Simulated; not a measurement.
# GaAs (F-43m): from the cell to its phonons, part 2 of 2

Wanted: phonon frequencies of GaAs (F-43m) and what follows from them.

DFT PBE, scalar-relativistic, plane waves, PAW.

So far: Starting point; Bringing the structure to rest. The relaxed cell has a = 5.745 Å (conventional setting).

## Step 3: Relaxing to small forces for the phonons

Phonons need a cell at rest on their own settings, so the relaxation is repeated with tight tolerances on forces and stress on the k mesh and occupations of the first response run.

input.yaml

```yaml
crystal:
  lattice:
    - [0.0, 2.8725445704, 2.8725445704]
    - [2.8725445704, 0.0, 2.8725445704]
    - [2.8725445704, 2.8725445704, 0.0]
  atoms:
    - { symbol: Ga, position: [0.0, 0.0, 0.0] }
    - { symbol: As, position: [0.25, 0.25, 0.25] }
kpoints:
  mp_grid: { grid: [10, 10, 10] }
hamiltonian:
  xc: pbe
scf:
  occupations: { method: gaussian, width: 0.02 }
output:
  forces: true
  stress: true
  eigenvalues: true
relax:
  adjacent_minimum: "off"
  f_tol: 0.001
  max_steps: 60
  cell: { stress_tol: 0.01 }
```

Run with:

```sh
dft run input.yaml --threads 4 --pin off --max-ram 8192MiB --backend cpu --events-out ev --progress --plain --runs-dir out
```

Numbers of over 12 decimals in the logs are rounded to 6 here.

Log:

```text
[...]
Crystal: 2 atoms, lattice volume = 47.406 Å³
Basis set: ecut = 420 eV, 941 PW (Γ), exchange–correlation on 60×60×60 points (8 copies of the dense FFT grid, shifted against one another)
Bands: 18, of which v1, the nominal top of the filled ones, is band 14 counted from 1 (13 counted from 0)
Symmetry: 24 space group operations
[...]
k-points: 47 of 1000 (time reversal used)
[...]
k-point 46: bands = [... 10 lower, -2.5121, 1.1018, 4.3012, 4.4744, 11.4414, 11.4470, 13.6959, 14.1343]
--- Relaxed structure (1 steps of the walk, 1 accepted, 1 SCFs on fresh bases) ---
[...]
cell:  # Å, volume = 47.4057 Å³
    - [0.0, 2.8725445704, 2.8725445704]
    - [2.8725445704, 0.0, 2.8725445704]
    - [2.8725445704, 2.8725445704, 0.0]
  atoms:
    - { symbol: Ga, position: [0.0, 0.0, 0.0] }
    - { symbol: As, position: [0.250000, 0.250000, 0.250000] }
[key lines of the parts left out:]
SCF converged after 6 iterations
Free energy (F): -8639.859607 eV
Fermi energy:    7.626296 eV
P = ⅓ Tr σ = 0.0013 GPa (0.013 kbar)
```

Run time: 0.89 s. Hardware: 4 threads of AMD EPYC 9B45 (Zen 5), shared host; peak memory 0.44 GiB.

Little changed from the start: no atom moved by 0.005 Å and no cell edge by 0.1 %.

This step gave:

- pressure: 0.001278 GPa

The forces vanish by symmetry and the pressure is 0.001 GPa, within the tolerances set. The cell now holds 23.70 Å³/atom.

## Step 4: Zone-centre response

The zone centre is the only wavevector solved here; it holds the modes that light can see, as far as symmetry allows. No field response is asked.

Changes to input.yaml since step 3:

```diff
@@ -15,9 +15,4 @@
 output:
-  forces: true
-  stress: true
   eigenvalues: true
-relax:
-  adjacent_minimum: "off"
-  f_tol: 0.001
-  max_steps: 60
-  cell: { stress_tol: 0.01 }
+phonons:
+  method: dfpt
```

Log:

```text
zone centre: on kpoints.mp_grid the ground state, and the responses unless they are solved on pairs of k-points, stand on 102 of the mesh's 1000 k-points, reduced under 8 symmetry operations, with k and −k counted as one. Each operation leaves every solved displacement unchanged or reverses it
[...]
Crystal: 2 atoms, lattice volume = 47.406 Å³
Basis set: ecut = 420 eV, 941 PW (Γ), exchange–correlation on 60×60×60 points (8 copies of the dense FFT grid, shifted against one another)
Bands: 18, of which v1, the nominal top of the filled ones, is band 14 counted from 1 (13 counted from 0)
Symmetry: 24 space group operations
k-points: 102 of 1000 (irreducible under 8 space group operations, time reversal used)
[...]
SCF iter   1: F=—  HF=-8639.860554 eV  |F-HF|=—  |Δ(HF+E_count)|=         —  Δρ=1.91e-3  dr2=3.02e-3  ethr=1.77e-3  ⟨swp⟩=6.0  Hψ=8580  notcnv=0
[...]
SCF iter   9: F=-8639.859607 eV  HF=-8639.859607 eV  |F-HF|=0.00e0  |Δ(HF+E_count)|=  1.46e-11  Δρ=2.94e-8  dr2=1.86e-13  ethr=1.00e-12  ⟨swp⟩=5.0  Hψ=7823  notcnv=0
SCF 1 converged in 9 iterations: F = -8639.859607 eV  dr2 = 1.86e-13
[...]
DFPT response loops at Γ: preconditioner auto → none (the input reference at scf.mixing.eps_inf says where Resta's filter doesn't serve); β = 0.50; Broyden in place of MSR1
SCF converged after 9 iterations
Free energy (F): -8639.859607 eV
[...]
Internal energy: -8639.859607 eV  (E = F + TS)
E sigma→0 (E₀):  -8639.859607 eV
Fermi energy:    7.626296 eV
[...]
--- Band table (eV; the first three rows and the last of 102) ---
  k-point 0: bands = [... 10 lower, -4.8485, 7.5442, 7.5442, 7.5442, 7.7058, 11.2698, 11.2698, 11.2698]
  k-point 1: bands = [... 10 lower, -4.7392, 5.9791, 7.3977, 7.3977, 8.7811, 11.4769, 11.4905, 11.4905]
  k-point 2: bands = [... 10 lower, -4.4253, 4.2904, 7.0784, 7.0784, 8.9539, 11.9293, 11.9293, 12.5233]
  k-point 101: bands = [... 10 lower, -2.5121, 1.1018, 4.3012, 4.4744, 11.4414, 11.4470, 13.6959, 14.1343]
--- Phonons (Γ-DFPT): 2 representative perturbations + reference, on 102 of 1000 k-points (Σ response iterations 6) ---
  k mesh reduced under 8 symmetry operations, with k and −k counted as one. Each operation leaves every solved displacement unchanged or reverses it
  ASR residual: 1.143e-5 → 0.000e0 eV/Å²; symmetrization residual: 7.332e-6 eV/Å²
  ASR residual per site (eV/Å²): 8.20e-6 1.14e-5
  Γ frequencies (cm⁻¹): 0.00 0.00 0.00 251.99 251.99 251.99
  non-analytic LO–TO correction: not included (Born effective charges unavailable; polar crystals: no LO–TO splitting at Γ)
```

Elapsed: 2.9 s, on 4 threads; peak memory 0.67 GiB.

Numbers from this step:

| Property | Result |
| --- | --- |
| sum-rule residual before enforcement | 1.14e-5 eV/Å² |
| point group | -43m |
| highest optical mode at the zone centre (no LO-TO term) | 252.0 cm⁻¹ |
| lowest optical zone-centre mode | 252.0 cm⁻¹ |

Without the LO-TO term. Patterns of degenerate modes are one choice out of their space. The modes at Γ (shares of kinetic energy by element, %):

```
mode  frequency (cm⁻¹)  symmetry  Ga %  As %
   1               0.0  acoustic    48    52
   2               0.0  acoustic    48    52
   3               0.0  acoustic    48    52
   4             252.0        T2    52    48
   5             252.0        T2    52    48
   6             252.0        T2    52    48
```

Displacements in mode 6 (252.0 cm⁻¹), the largest set to 1:
```
Ga1  0.00  1.00 -0.12
As2  0.00 -0.93  0.11
```

Before it was imposed, the acoustic sum rule was missed by 1.1e-5 eV/Å². Small misses are needed for a sound result but don't prove that mesh and cutoff are converged. The lowest optical mode is real, 252 cm⁻¹.

## Step 5: Summary of results

```json
{"space group after relaxation (within 0.01 Å)": "F-43m", "volume per atom": "23.7 Å³", "gap on the k-mesh": "0.162 eV", "highest optical mode at the zone centre (no LO-TO term)": "252 cm⁻¹", "lowest optical zone-centre mode": "252 cm⁻¹", "imaginary modes at Γ (the only wavevector solved)": "none"}
```

What this shows: The structure is stable against zone-centre distortions, since no mode there is imaginary; other wavevectors were not solved, so zone-boundary instabilities are untested. Without the field, the optical modes at Γ form one degenerate level at 252 cm⁻¹. No dispersion was computed. These are harmonic frequencies at zero temperature: anharmonic shifts, linewidths and thermal expansion are left out.

Comparison with the measured values:

| quantity | measured | PBE, PAW |
| --- | --- | --- |
| lattice constant a (Å) | 5.653 | 5.745 (+1.6 %) |
| band gap (direct gap) (eV) | 1.418 | 0.16 (-1.26 eV) |

Measured values from pmc:9457441 (2022) and arxiv:0805.2212 (2008).

Verdict: The lattice constant a is off by +1.6 %: a clear miss. The band gap is off by -1.26 eV: a clear miss. Local and semilocal functionals usually give gaps below the measured ones. An optical gap can lie under the band gap by the exciton's binding. Zero-point and thermal motion shift the measured gap. The grades are ours: good and fair within 0.7 and 1.5 % for the lattice constant a. Zero-point motion and thermal expansion are not in the computed lattice constants. As a rule both would widen the computed cell, so the excess over experiment is if anything larger than shown.

[Logs are printed without paths, hosts, clocks, repeated set-up lines and the standing remarks that a program may print on its own settings, such as how far it seeks lower states.]

[Hosts, paths, dates, database ids (printed as entryN), source tags and the programs' standing remarks are cut or masked in the printed files.]
